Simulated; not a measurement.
# F_i (4-fold void) in YF3 (Pnma), charge 0, part 2 of 2

Aim: the structure, spin and electronic states of F_i (4-fold void) in YF3 (Pnma) with charge 0. The model is a cell of 64 host atoms with 1 F put in.

Plane-wave PAW DFT, PBEsol; relaxation and single points of a defect supercell.

So far: The starting structure; Relaxation, PBEsol.

## Step 2: Relaxation, PBEsol (continued)

Level of this step: plane-wave PAW DFT, PBEsol; relaxation of all atoms of a defect supercell.

The steps of the relaxation:

| step | energy less that of the first step (eV) | largest force component (eV/Å) |
| --- | --- | --- |
| 1 | 0.0000 | 6.6351 |
| 2 | -3.3854 | 1.8117 |
| 3 | -3.9980 | 0.4787 |
| 4 | -3.9265 | 0.8668 |
| 5 | -4.0654 | 0.1789 |
| 6 | -4.0772 | 0.2153 |
| 7 | -4.0984 | 0.2505 |
| 8 | -4.1345 | 0.2603 |
| 9 | -4.1718 | 0.3274 |
| 10 | -4.2588 | 0.1872 |
| 11 | -4.2178 | 0.5399 |
| 12 | -4.2758 | 0.1204 |
| 13 | -4.2829 | 0.0535 |
| 14 | -4.2944 | 0.0898 |
| 15 | -4.3114 | 0.3752 |
| 16 | -4.3295 | 0.6483 |
| 17 | -4.4524 | 0.1802 |
| 18 | -4.4681 | 0.1963 |
| 19 | -4.4648 | 0.2555 |
| 20 | -4.4731 | 0.0378 |
| 21 | -4.4733 | 0.0164 |

Relaxation steps 4, 11, 19 were tried and not accepted.

The atoms that moved most (Å, from the sites as typed, ahead of the random displacement, the mean shift of all atoms taken out):

| atom | dx | dy | dz | length |
| --- | --- | --- | --- | --- |
| F65 | 0.256 | 1.165 | 0.122 | 1.199 |
| F19 | -0.627 | 0.351 | 0.533 | 0.895 |
| F43 | 0.239 | -0.122 | -0.217 | 0.345 |
| F15 | 0.010 | 0.088 | 0.193 | 0.212 |
| Y33 | -0.120 | -0.031 | -0.118 | 0.171 |
| Y37 | 0.091 | -0.018 | -0.143 | 0.171 |
| F9 | 0.061 | -0.092 | 0.097 | 0.146 |
| F60 | 0.096 | 0.007 | -0.095 | 0.135 |

The largest force component ends at 0.0164 eV/Å, within the tolerance of 0.02 eV/Å. The energy fell by 4.47 eV, counted from the randomly displaced start.

Neighbours of F65 at the end:

| atom | distance (Å) |
| --- | --- |
| F19 | 1.879 |
| F43 | 2.082 |
| Y37 | 2.263 |
| F9 | 2.392 |
| Y5 | 2.407 |
| F60 | 2.474 |
| F63 | 2.607 |
| F24 | 2.893 |

## Step 3: Levels and charges at this geometry

Defect states can disperse in a cell of this size, so the energy is taken again at a 2×2×2 shifted mesh, on the relaxed structure. This run also reports how far each state near the gap is spread, and the spin density at the nuclei.

The sampling is now a 2×2×2 shifted mesh.

The input, q0_M1.point/input.yaml:

```yaml
crystal:
  checkpoint: "../q0_M1.relax.run"
  host: checkpoint
basis:
  ecutwfc: 420
  xc_grid: 2
hamiltonian:
  xc: pbesol
kpoints:
  mp_grid: { grid: [2, 2, 2], shift: [0.5, 0.5, 0.5] }
magnetization:
  spin_polarized: true
  initial_magnetization: 1
  spin_locking: { lock_magnetization: hard }
scf:
  occupations: { method: fermi_dirac, width: 0.01 }
  max_iter: 60
output:
  forces: true
  eigenvalues: true
  charged_corrections:
    epsilon: [2.82, 2.74, 2.68]
    static_epsilon: [10.04, 9.91, 15.72]
    defect_position: [0.287349, 0.217469, 0.00173]
  eigenstates: { localisation: true }
  populations: true
  efg: {}
checkpoint:
  read: "../q0_M1.relax.run"
  write: "../q0_M1.point.run"
  compress: false
  write_wavefunctions: false
  write_every: 100000
```

On the command line:

```
$ dft run input.yaml --threads 4 --pin off --max-ram 7536MiB --backend cpu --events-out ev --progress --plain --runs-dir out
```

Numbers of over 12 decimals in the logs are rounded to 6 here.

The log of the run:

```text
[...]
crystal.checkpoint: the structure is that of <dir>, a `relax` run, at its step 21: its result, under pbesol at a charge of 0 e; 65 atoms read, 0 with a starting moment; crystal.structure_sha256 for this input is
Y: output.efg is read without spin–orbit coupling, which moves field gradients at and beside such atoms by some per cent and up to a factor of two; PAW files take it under magnetization.noncollinear and magnetization.spin_orbit
[...]
Crystal: 65 atoms, lattice volume = 756.720 Å³
Basis set: ecut = 420 eV, 14795 PW (Γ), exchange–correlation on 128×128×120 points (8 copies of the dense FFT grid, shifted against one another)
Bands: 325, of which v1, the nominal top of the filled ones, is band 260 counted from 1 (259 counted from 0)
Symmetry: 1 space group operations
[...]
k-points: 4 of 8 (time reversal used)
[...]
Stability of the state it starts from, as read at its close in the collinear treatment: not read negative (Ritz values of 1 − χ₀K, real part plus size of imaginary part, from 0.96 to 1.1, by its mixing steps under no symmetry); [...]
Starting moments: Σ|m| = 1 μB on 65 of 65 sites; this step starts from the density that it was given
[...]
iter 1 solved again at ethr=7.76e-8 eV; its pass at ethr=3.10e-3 eV (dr2=4.03e-4 eV) is discarded
[...]
SCF iter   7: F=-100070.286388 eV  HF=-100070.286388 eV  |F-HF|=1.22e-9  |Δ(HF+E_count)|=   2.88e-8  Δρ=5.39e-7 (↑5.39e-7 ↓4.49e-7)  dr2=4.29e-9  dr2_m=3.86e-10  M=1.000 μB ∫|m|=1.107 μB  ethr=1.93e-11  ⟨swp⟩=1.5  Hψ=7184  notcnv=0
SCF 1 converged in 7 iterations: F = -100070.286388 eV  dr2 = 4.29e-9
[...]
SCF converged after 7 iterations
[...]
Magnetization: 1.0000 μB (260.0000 up, 259.0000 down)
Absolute magnetization: 1.1084 μB (∫|ρ↑−ρ↓|, with the PAW one-centre terms)
[...]
Per-site moments (μB) at R_I (Å): [(-0.000130421, 0.924926), (-1.4983346576491168e-5, 0.916089), (-6.16357719845507e-6, 0.935208), [... 62 left out ...]
Free energy (F): -100070.286388 eV
[...]
Internal energy: -100070.286388 eV  (E = F + TS)
E sigma→0 (E₀):  -100070.286388 eV
Fermi energy:    6.675429 (↑ 9.845682, ↓ 6.541673) eV
[...]
--- Forces (eV/Å), atoms counted from 1 ---
  atom   1  Y      0.00181460    -0.00918509     0.00228512
  atom   2  Y      0.00034732     0.00124660     0.00018285
  [... 4 atoms left out ...]
  atom   7  Y     -0.00389954    -0.00391449     0.00494314
  [... 1 atom left out ...]
  atom   9  F      0.00124340     0.00533300    -0.00565622
  [... 9 atoms left out ...]
  atom  19  F     -0.01923636     0.01681224     0.01952211
  [... 9 atoms left out ...]
  atom  29  F      0.00015249     0.00233038    -0.00232298
  [... 7 atoms left out ...]
  atom  37  Y     -0.00527905     0.00068580    -0.00193661
  [... 3 atoms left out ...]
  atom  41  F      0.00147758     0.00318869     0.00149486
  [... 1 atom left out ...]
  atom  43  F     -0.00671243    -0.01152640    -0.00255866
  [... 9 atoms left out ...]
  atom  53  F      0.00140274    -0.00002121    -0.00154284
  [... 9 atoms left out ...]
  atom  63  F      0.00105303     0.00212924     0.00438450
  [... 1 atom left out ...]
  atom  65  F      0.02255447    -0.01506262    -0.01767082
  max |Σ_I F_I| component: 2.04e-5 eV/Å
--- PAW observables at the nuclei: V_zz in 10²¹ V/m², potentials from the cell's mean, atoms counted from 1 ---
  [... 12 lines on atoms farther from the defect left out ...]
  atom   7  Y  V_zz =    +7.064406   η = 0.9424   by run symmetry: allowed
            electrostatic potential = -5714.518261 V   contact ρ = 443144.951177 e/Å³   contact ρ_s (e/Å³): all electrons -0.011777, valence -0.011574
  [... 2 lines on atoms farther from the defect left out ...]
  atom   9  F  V_zz =    -5.390115   η = 0.3418   by run symmetry: allowed
[...]
atom  19  F  V_zz =   +14.596214   η = 0.6123   by run symmetry: allowed
[...]
atom  29  F  V_zz =    -5.351621   η = 0.4856   by run symmetry: allowed
[...]
atom  37  Y  V_zz =    +3.735062   η = 0.8806   by run symmetry: allowed
[...]
atom  41  F  V_zz =    -5.101344   η = 0.3882   by run symmetry: allowed
[...]
atom  43  F  V_zz =    -3.455725   η = 0.4203   by run symmetry: allowed
[...]
atom  53  F  V_zz =    -5.584832   η = 0.4338   by run symmetry: allowed
[...]
atom  63  F  V_zz =    -5.268417   η = 0.3802   by run symmetry: allowed
[...]
atom  65  F  V_zz =   +19.758214   η = 0.4740   by run symmetry: allowed
[...]
--- Band table (eV; the first three rows and the last of 8) ---
[...]
[... further k-points left out ...]
--- Löwdin populations: 65 sites ---
  site symbol       q [e]    m [muB]
     0      Y      9.6300    -0.0007
     1      Y      9.6409    -0.0001
  [... 4 atoms left out ...]
     6      Y      9.6369    -0.0015
  [... 1 atom left out ...]
     8      F      7.4234     0.0013
  [... 9 atoms left out ...]
    18      F      7.2375     0.3668
  [... 9 atoms left out ...]
    28      F      7.4281    -0.0001
  [... 7 atoms left out ...]
    36      Y      9.6504    -0.0074
  [... 3 atoms left out ...]
    40      F      7.4138     0.0001
  [... 1 atom left out ...]
    42      F      7.3594     0.1292
  [... 9 atoms left out ...]
    52      F      7.4476     0.0001
  [... 9 atoms left out ...]
    62      F      7.4337    -0.0004
  [... 1 atom left out ...]
    64      F      7.2175     0.4639
  spilling = 0.002663 (of n_electrons = 519.000000)
```

Run time: 1.8 min. Hardware: 4 threads of AMD EPYC 7R13 (Zen 3), shared host; peak memory 4.9 GiB; 6.7 min of CPU time.

Under PBEsol at a 2×2×2 shifted mesh the largest force component on this structure is 0.02 eV/Å.

States next to the filling edge at the first k-point, on the run's own zero (eigenstates.tsv). The participation number counts the atoms that a state is spread over, of 65; bands count from 0.

| spin | band | energy (eV) | occupation | participation | largest share on | share |
| --- | --- | --- | --- | --- | --- | --- |
| down | 253 | 5.574 | 1.00 | 32.5 | F63 | 0.08 |
| down | 254 | 5.599 | 1.00 | 21.9 | F23 | 0.09 |
| down | 255 | 5.612 | 1.00 | 18.0 | F21 | 0.15 |
| down | 256 | 5.638 | 1.00 | 23.8 | F22 | 0.12 |
| down | 257 | 5.662 | 1.00 | 16.5 | F60 | 0.15 |
| down | 258 | 5.796 | 1.00 | 7.1 | F15 | 0.26 |
| down | 259 | 7.283 | 0.00 | 3.0 | F65 | 0.44 |
| down | 260 | 13.666 | 0.00 | 17.9 | Y38 | 0.14 |
| down | 261 | 13.706 | 0.00 | 21.5 | Y34 | 0.13 |
| down | 262 | 13.748 | 0.00 | 25.3 | Y36 | 0.11 |
| down | 263 | 13.777 | 0.00 | 29.3 | Y35 | 0.09 |
| up | 254 | 5.582 | 1.00 | 20.6 | F31 | 0.12 |
| up | 255 | 5.594 | 1.00 | 28.9 | F23 | 0.08 |
| up | 256 | 5.618 | 1.00 | 22.9 | F21 | 0.11 |
| up | 257 | 5.630 | 1.00 | 24.2 | F22 | 0.11 |
| up | 258 | 5.691 | 1.00 | 9.2 | F49 | 0.22 |
| up | 259 | 6.008 | 1.00 | 4.9 | F65 | 0.29 |
| up | 260 | 13.665 | 0.00 | 18.0 | Y38 | 0.14 |
| up | 261 | 13.704 | 0.00 | 21.3 | Y34 | 0.13 |
| up | 262 | 13.745 | 0.00 | 24.5 | Y36 | 0.11 |
| up | 263 | 13.774 | 0.00 | 28.9 | Y35 | 0.09 |
| up | 264 | 13.826 | 0.00 | 29.6 | Y1 | 0.07 |

Under PBEsol at the first k-point of a 2×2×2 shifted mesh, the highest filled state is spin up, spread over 5 of 65 atoms, and the lowest empty one, 1.28 eV above it, is spin down, spread over 3 of 65 atoms.

Valence electrons by atom (Löwdin), nearest atoms first, with the excess over far atoms of the same element, which can also hold differences between inequivalent host sites (the log counts sites from 0):

| atom | distance from the centre (Å) | electrons | excess |
| --- | --- | --- | --- |
| F65 | 1.20 | 7.218 | -0.208 |
| F53 | 1.80 | 7.448 | 0.023 |
| F9 | 1.94 | 7.423 | -0.002 |
| F43 | 2.09 | 7.359 | -0.066 |
| F63 | 2.27 | 7.434 | 0.009 |
| F19 | 2.53 | 7.238 | -0.187 |
| Y7 | 2.60 | 9.637 | 0.004 |
| F29 | 2.67 | 7.428 | 0.003 |

The largest moments in the atoms' spheres: F65 0.44, F19 0.35, F43 0.13, F15 0.04, F13 0.01, F49 0.01 μB.

Contact couplings A = (2/3) μ0 ge μB gN μN ρs / (2S h), for each element's most abundant magnetic isotope:

| atom | isotope | distance from the centre (Å) | contact spin density (e/Å³) | A (MHz) |
| --- | --- | --- | --- | --- |
| F19 | 19F | 2.53 | 0.396 | 246.9 |
| F65 | 19F | 1.20 | 0.268 | 166.8 |
| F43 | 19F | 2.09 | 0.223 | 139.2 |
| F15 | 19F | 4.45 | 0.0390 | 24.3 |
| F13 | 19F | 4.69 | 0.0344 | 21.4 |
| F49 | 19F | 3.86 | 0.0103 | 6.4 |
| F60 | 19F | 3.52 | -0.00985 | -6.1 |
| F9 | 19F | 1.94 | -0.00929 | -5.8 |
| F63 | 19F | 2.27 | -0.00659 | -4.1 |
| F47 | 19F | 3.60 | -0.00581 | -3.6 |

From the caveats of place-levels on the PBEsol run of this state at a 2×2×2 shifted mesh, each cut to its opening words:

- charge 0 (1 μB): its alignment with the host at atomic sites is doubtful: the mean over the far sites moves by -0.0528 eV from their farther parts to their nearer, more than [...]
- charge 0 (1 μB): its displacements don't fall off away from the defect: farther atoms stand 0.027 Å off the host's places

## Step 4: Results

| Quantity | Value |
| --- | --- |
| charge | 0 |
| total moment | 1.00 μB, locked in the input |
| energy gained in the first finished relaxation of this state as set up | 4.47 eV, from the start as set up |
| largest displacement from the places given at the start | 1.20 Å |
| neighbours of F65 | F 1.88, F 2.08, Y 2.26, F 2.39, Y 2.41, F 2.47 Å |
| highest filled state at the first k-point | spin up, spread over 5 of 65 atoms |
| lowest empty state at the first k-point | 1.28 eV above it, spin down, spread over 3 of 65 atoms |
| largest moment in an atom's sphere | 0.44 μB on F65 |
| largest contact hyperfine coupling | 247 MHz (19F, F19) |

What this shows: At charge 0 the cell relaxes by 4.47 eV from its start (a figure that depends in part on that start) in its first finished relaxation; after the last one (PBEsol) atoms stand up to 1.20 Å from the places given at the start; at the first k-point the highest filled state is spread over 5 of 65 atoms and the lowest empty one lies 1.28 eV above it. place-levels (PBEsol) holds charge 0 at 1 μB, and puts (+1/0) at -0.02 eV and (0/−1) at 1.38 eV above the valence top, with a gap of 7.89 eV. The energy fell by 4.473 eV from the randomly displaced start; against the sites as typed, F65 ends farthest off, by 1.20 Å, once the mean shift is taken out. F65 ends 1.20 Å from where it was put, so the defect's name tells the start alone. Limits: the images are only 8.7 Å apart; PBEsol makes the gap too small and tends to spread out bound carriers.

[Logs are printed without paths, hosts, clocks, repeated set-up lines and the standing remarks that a program may print on its own settings, such as how far it seeks lower states.]

[Hosts, paths, dates, database ids (printed as entryN), source tags and the programs' standing remarks are cut or masked in the printed files.]

[A defect's name tells the site on which it was built; relaxed atoms can leave that site.]

[For some hosts the program warned that the k-mesh of the response run may be too coarse for force constants and the static dielectric constant; such warnings are not shown here.]
